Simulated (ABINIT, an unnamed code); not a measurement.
## Quasiparticle gap of BaZnBO3F (P-6) in ABINIT

How does a plane-wave GW calculation on BaZnBO3F (P-6) run from the first input to the gap?

Calculated with ABINIT 10.8.3; LDA and many-body steps on it, plane waves.

## 1. The starting structure

Symmetry: P-6, No. 174, hexagonal system. Conventional cell: a = 5.066 Å, b = 5.066 Å, c = 4.280 Å, α = 90.00°, β = 90.00°, γ = 120.00°. Nearest to Ba lie 6 O at 2.80 Å and 3 F at 2.92 Å. Zn has 3 O at 1.94 Å and 2 F at 2.14 Å nearest. Nearest to B lie 3 O at 1.37 Å. Nearest to O lie 1 B at 1.37 Å and 1 Zn at 1.94 Å and 2 Ba at 2.80 Å. Nearest to F lie 2 Zn at 2.14 Å and 3 Ba at 2.92 Å. Farther neighbours and most contacts between anions are not listed.

The cell and positions come from the Crystallography Open Database and are kept as given unless a step says otherwise. Spin-orbit coupling is left out unless a step names it.

## 2. Ground state

This step: ABINIT 10.8.3; DFT, LDA, plane waves, norm-conserving pseudopotentials.

The ground-state density comes first.

The input, run.abi:

```
acell 3*1.0 Angstrom
rprim 
  5.065789999979 0.000000000005 0.000000000000
  -2.532894999994 4.387102830216 0.000000000000
  0.000000000000 0.000000000000 4.279990000000
ntypat 5
znucl 56 30 5 8 9
natom 7
typat 1 2 3 4 4 4 5
xred 
  0.000000000000 0.000000000000 0.000000000000
  0.333333333333 0.666666666667 0.500000000000
  0.666666666667 0.333333333333 0.500000000000
  0.386200000000 0.313000000000 0.500000000000
  0.926800000000 0.613800000000 0.500000000000
  0.687000000000 0.073200000000 0.500000000000
  0.333333333333 0.666666666667 0.000000000000
pp_dirpath "pseudos"
pseudos "Ba.upf, Zn.upf, B.upf, O.upf, F.upf"
ecut 36
ngkpt 6 6 6
nshiftk 1
shiftk 0 0 0
kptopt 1
chksymbreak 0
nband 36
occopt 1
tolvrs 1e-10
nstep 60
prtwf 0
optforces 0
optstress 0
indata_prefix "in"
outdata_prefix "out"
tmpdata_prefix "tmp"
```

On the command line:

```bash
$ OMP_NUM_THREADS=1 mpirun -n 4 abinit run.abi > log
```

Numbers of over 12 decimals in the logs are rounded to 6 here.

The log of the run:

```text
.Version 10.8.3 of ABINIT. v10.8.2 released Aug 2026.

 Symmetries : space group P-6 (#174); Bravais hP (primitive hexag.)
================================================================================
 Values of the parameters that define the memory need of the present run
     intxc =       0    ionmov =       0      iscf =       7    lmnmax =       6
     lnmax =       6     mgfft =      54  mpssoang =       3    mqgrid =    3001
     natom =       7  nloc_mem =       1    nspden =       1   nspinor =       1
    nsppol =       1      nsym =       6    n1xccc =    2501    ntypat =       5
    occopt =       1   xclevel =       1
-    mband =          36        mffmem =           1         mkmem =           8
       mpw =        6651          nfft =      131220          nkpt =          32
================================================================================
  Rough estimation (10% accuracy) of disk space for files :
================================================================================

--------------------------------------------------------------------------------
------------- Echo of variables that govern the present computation ------------
--------------------------------------------------------------------------------
 -outvars: echo values of preprocessed input variables --------
            acell      1.8897261259E+00  1.8897261259E+00  1.8897261259E+00 Bohr

      chksymbreak           0
             ecut      3.60000000E+01 Hartree
-          fftalg         312

              ixc       -1012
              kpt      0.00000000E+00  0.00000000E+00  0.00000000E+00
                       1.66666667E-01  0.00000000E+00  0.00000000E+00
                       3.33333333E-01  0.00000000E+00  0.00000000E+00
                       5.00000000E-01  0.00000000E+00  0.00000000E+00
                       1.66666667E-01  1.66666667E-01  0.00000000E+00
                       3.33333333E-01  1.66666667E-01  0.00000000E+00
                       5.00000000E-01  1.66666667E-01  0.00000000E+00
                       3.33333333E-01  3.33333333E-01  0.00000000E+00
                       0.00000000E+00  0.00000000E+00  1.66666667E-01
   [... 21 further rows ...]
                       5.00000000E-01  1.66666667E-01  5.00000000E-01
                       3.33333333E-01  3.33333333E-01  5.00000000E-01
         kptrlatt        6    0    0      0    6    0      0    0    6
          kptrlen      4.85280535E+01
P           mkmem           8
            natom           7
            nband          36
            ngfft          54      54      45
             nkpt          32
            nstep          60
             nsym           6
           ntypat           5
              occ      2.000000  2.000000  2.000000  2.000000  2.000000  2.000000
                       2.000000  2.000000  2.000000  2.000000  2.000000  2.000000
                       2.000000  2.000000  2.000000  2.000000  2.000000  2.000000
                       2.000000  2.000000  2.000000  2.000000  2.000000  2.000000
                       2.000000  2.000000  2.000000  2.000000  2.000000  0.000000
                       0.000000  0.000000  0.000000  0.000000  0.000000  0.000000
        optforces           0
        optstress           0
            prtwf           0
            rprim      5.0657900000E+00  5.0000000000E-12  0.0000000000E+00
[...]
spgroup         174

           tolvrs      1.00000000E-10

             xred      0.0000000000E+00  0.0000000000E+00  0.0000000000E+00
[...]
znucl       56.00000   30.00000    5.00000    8.00000    9.00000

================================================================================

 chkinp: Checking input parameters for consistency.

================================================================================
== DATASET  1 ==================================================================
-   mpi_nproc: 4, omp_nthreads: 1 (-1 if OMP is not activated)

--- !DatasetInfo
iteration_state: {dtset: 1, }
dimensions: {natom: 7, nkpt: 32, mband: 36, nsppol: 1, nspinor: 1, nspden: 1, mpw: 6651, }
cutoff_energies: {ecut:  36.0, pawecutdg:  -1.0, }
electrons: {nelect:   5.80000000E+01, charge:   0.00000000E+00, occopt:   1.00000000E+00, tsmear:   1.00000000E-02, }

 Real(R)+Recip(G) space primitive vectors, cartesian coordinates (Bohr,Bohr^-1):
 R(1)=  9.5729557  0.0000000  0.0000000  G(1)=  0.1044609  0.0603106  0.0000000
 R(2)= -4.7864779  8.2904228  0.0000000  G(2)=  0.0000000  0.1206211  0.0000000
 R(3)=  0.0000000  0.0000000  8.0880089  G(3)=  0.0000000  0.0000000  0.1236398
 Unit cell volume ucvol=  6.4189553E+02 bohr^3
 Angles (23,13,12)=  9.00000000E+01  9.00000000E+01  1.20000000E+02 degrees

 getcut: wavevector=  0.0000  0.0000  0.0000  ngfft=  54  54  45
         ecut(hartree)=     36.000   => boxcut(ratio)=   2.01416

--- Pseudopotential description ------------------------------------------------
- Ba Generated using ONCVPSP code by D. R. Hamann
- 56.00000  10.00000  180309                  znucl, zion, pspdat
12 -1012 2 -1 1912                            pspcod,pspxc,lmax,lloc,mmax
     nproj     2     2     2
  pspatm : epsatm=   25.95172157
         --- l  ekb(1:nproj) -->
[...]
pspatm: atomic psp has been read  and splines computed

- Zn Generated using ONCVPSP code by D. R. Hamann
[...]
2   -1.033686
 pspatm: atomic psp has been read  and splines computed

- F Generated using ONCVPSP code by D. R. Hamann
-  9.00000   7.00000  201202                  znucl, zion, pspdat
12 -1012 2 -1 824                             pspcod,pspxc,lmax,lloc,mmax
     nproj     2     2     1
  pspatm : epsatm=    4.94580260
         --- l  ekb(1:nproj) -->
[...]
2   -2.364936
 pspatm: atomic psp has been read  and splines computed

   4.61960088E+03                                ecore*ucvol(ha*bohr**3)
--------------------------------------------------------------------------------

_setup2: Arith. and geom. avg. npw (full set) are    6625.190    6625.175

================================================================================

--- !BeginCycle
iteration_state: {dtset: 1, }
solver: {iscf: 7, nstep: 60, nline: 4, wfoptalg: 0, }
tolerances: {tolvrs: 1.00E-10, }

     iter   Etot(hartree)      deltaE(h)  residm     vres2
 ETOT  1  -303.66252617589    -3.037E+02 2.571E-01 4.086E+04
 ETOT  2  -301.59587176962     2.067E+00 1.891E-01 7.844E+04
 ETOT  3  -313.31266266651    -1.172E+01 3.297E-01 7.522E+03
 ETOT  4  -313.95013085028    -6.375E-01 7.034E-02 4.662E+03
 ETOT  5  -314.17576532057    -2.256E-01 5.878E-02 2.684E+03
 ETOT  6  -314.32862081541    -1.529E-01 3.582E-02 1.449E+03
 ETOT  7  -314.39343041747    -6.481E-02 3.270E-02 8.946E+02
 ETOT  8  -314.49080903364    -9.738E-02 7.441E-03 5.669E+01
 ETOT  9  -314.49642250122    -5.613E-03 1.109E-02 1.051E+01
 ETOT 10  -314.49772344718    -1.301E-03 2.200E-03 5.284E-02
[...]
ETOT 14  -314.49773529358    -1.072E-08 2.850E-04 7.061E-06
 ETOT 15  -314.49773529529    -1.713E-09 5.735E-04 9.274E-08
 ETOT 16  -314.49773529530    -8.242E-12 3.305E-04 3.603E-09
 ETOT 17  -314.49773529529     7.560E-12 9.197E-04 1.332E-10
 ETOT 18  -314.49773529530    -1.103E-11 4.474E-04 5.771E-12

 At SCF step   18       vres2   =  5.77E-12 < tolvrs=  1.00E-10 =>converged.

--- !ResultsGS
iteration_state: {dtset: 1, }
comment   : Summary of ground state results
lattice_vectors:
- [  9.5729557,   0.0000000,   0.0000000, ]
- [ -4.7864779,   8.2904228,   0.0000000, ]
- [  0.0000000,   0.0000000,   8.0880089, ]
lattice_lengths: [   9.57296,    9.57296,    8.08801, ]
lattice_angles: [ 90.000,  90.000, 120.000, ] # degrees, (23, 13, 12)
lattice_volume:   6.4189553E+02
convergence: {deltae: -1.103E-11, res2:  5.771E-12, residm:  4.474E-04, diffor:  0.000E+00, }
etotal    :  -3.14497735E+02
entropy   :   0.00000000E+00
fermie    :   1.15760565E-01
cartesian_stress_tensor: null
pressure_GPa: null
xred      :
- [  0.0000E+00,   0.0000E+00,   0.0000E+00, Ba]
- [  3.3333E-01,   6.6667E-01,   5.0000E-01, Zn]
- [  6.6667E-01,   3.3333E-01,   5.0000E-01,  B]
- [  3.8620E-01,   3.1300E-01,   5.0000E-01,  O]
- [  9.2680E-01,   6.1380E-01,   5.0000E-01,  O]
- [  6.8700E-01,   7.3200E-02,   5.0000E-01,  O]
- [  3.3333E-01,   6.6667E-01,   0.0000E+00,  F]
cartesian_forces: null
force_length_stats: {min: null, max: null, mean: null, }

 Integrated electronic density in atomic spheres:
 ------------------------------------------------
 Atom  Sphere_radius  Integrated_density
[...]
================================================================================

 ----iterations are completed or convergence reached----

 Mean square residual over all n,k,spin=   60.355E-08; max=  44.741E-05
 reduced coordinates (array xred) for    7 atoms
[...]
0.666666666667      0.333333333333      0.500000000000
       0.386200000000      0.313000000000      0.500000000000
       0.926800000000      0.613800000000      0.500000000000
       0.687000000000      0.073200000000      0.500000000000
       0.333333333333      0.666666666667      0.000000000000
 rms dE/dt=  0.0000E+00; max dE/dt=  0.0000E+00; dE/dt below (all hartree)
    1       0.000000000000      0.000000000000      0.000000000000
    2       0.000000000000      0.000000000000      0.000000000000
    3       0.000000000000      0.000000000000      0.000000000000
    4       0.000000000000      0.000000000000      0.000000000000
    5       0.000000000000      0.000000000000      0.000000000000
    6       0.000000000000      0.000000000000      0.000000000000
    7       0.000000000000      0.000000000000      0.000000000000

 cartesian coordinates (angstrom) at end:
    1      0.000000     0.000000     0.000000
    2     -3e-12     2.924735     2.139995
    3      2.532895     1.462368     2.139995
    4      1.163612     1.373163     2.139995
    5      3.140283     2.692804     2.139995
    6      3.294790     0.321136     2.139995
    7     -3e-12     2.924735     0.000000
 length scales=  1.889726125908  1.889726125908  1.889726125908 bohr
              =  1.000000000000  1.000000000000  1.000000000000 angstroms
 prteigrs : about to open file out_EIG
 Fermi (or HOMO) energy (hartree) =   0.11576   Average Vxc (hartree)=  -0.39183
 Eigenvalues (hartree) for nkpt=  32  k points:
 kpt#   1, nband= 36, wtk=  0.00463, kpt=  0.0000  0.0000  0.0000 (reduced coord)
  -4.37642   -2.70942   -2.70905   -2.70905   -0.80892   -0.66316   -0.55770   -0.50234
  -0.50234   -0.26372   -0.26372   -0.25886   -0.11864   -0.07672   -0.07672   -0.04519
  -0.04338   -0.04338   -0.03546   -0.03546   -0.02507    0.00398    0.00398    0.01210
   0.05661    0.06950    0.06950    0.09378    0.09378    0.24768    0.33635    0.36650
   0.36650    0.40521    0.40521    0.40569
 prteigrs : prtvol=0 or 1, do not print more k-points.

--- !EnergyTerms
iteration_state     : {dtset: 1, }
comment             : Components of total free energy in Hartree
kinetic             :  1.50748920250502E+02
hartree             :  1.31713384144486E+02
xc                  : -4.79655380759301E+01
Ewald energy        : -1.61279680519535E+02
psp_core            :  7.19681108194042E+00
local_psp           : -3.39283296596970E+02
non_local_psp       : -5.56283355797962E+01
total_energy        : -3.14497735295303E+02
total_energy_eV     : -8.55791934860677E+03
band_energy         : -3.28320843159135E+01

== END DATASET(S) ==============================================================
================================================================================

 -outvars: echo values of variables after computation  --------
           etotal     -3.1449773530E+02
            nband          36
             nkpt          32
          spgroup         174
 [... the other variables as echoed above ...]

 Calculation completed.
```

It took 4.3 min on 4 MPI ranks of Intel Xeon Platinum 8259CL at 2.50GHz (Skylake/Cascade Lake), shared host; peak memory 0.55 GiB; 17 min of CPU time.

Numbers from this step:

| Item | Value |
| --- | --- |
| total energy | -8557.9193 eV |
| gap | 3.590 eV |
| k of the valence top | 0.3333, 0.3333, 0 |
| k of the conduction bottom | 0, 0, 0 |
| least direct gap | 4.188 eV |

The gap is indirect, with the least direct gap 0.60 eV higher.

(Continued in part 2 of 3.)

[Paths, hosts, dates, memory and timing lines, banners, echoed tables and standing remarks are left out of the program output.]

[Logs are printed without paths, hosts, clocks, repeated set-up lines and the standing remarks that a program may print on its own settings, such as how far it seeks lower states.]

[Runs of the session that timed out or met a known fault of the program may be left out.]

[Hosts, paths, dates, database ids (printed as entryN), source tags and the programs' standing remarks are cut or masked in the printed files.]

[G0W0 gaps are taken among the corrected bands and points alone; a level outside them can change the order at an edge.]

[Where the unnamed code stands beside ABINIT at settings called matched, ABINIT's density can come from a denser mesh and the files from another edition; pairs whose starting gaps differed by over 0.03 eV were left out, so agreement reads better than it is.]
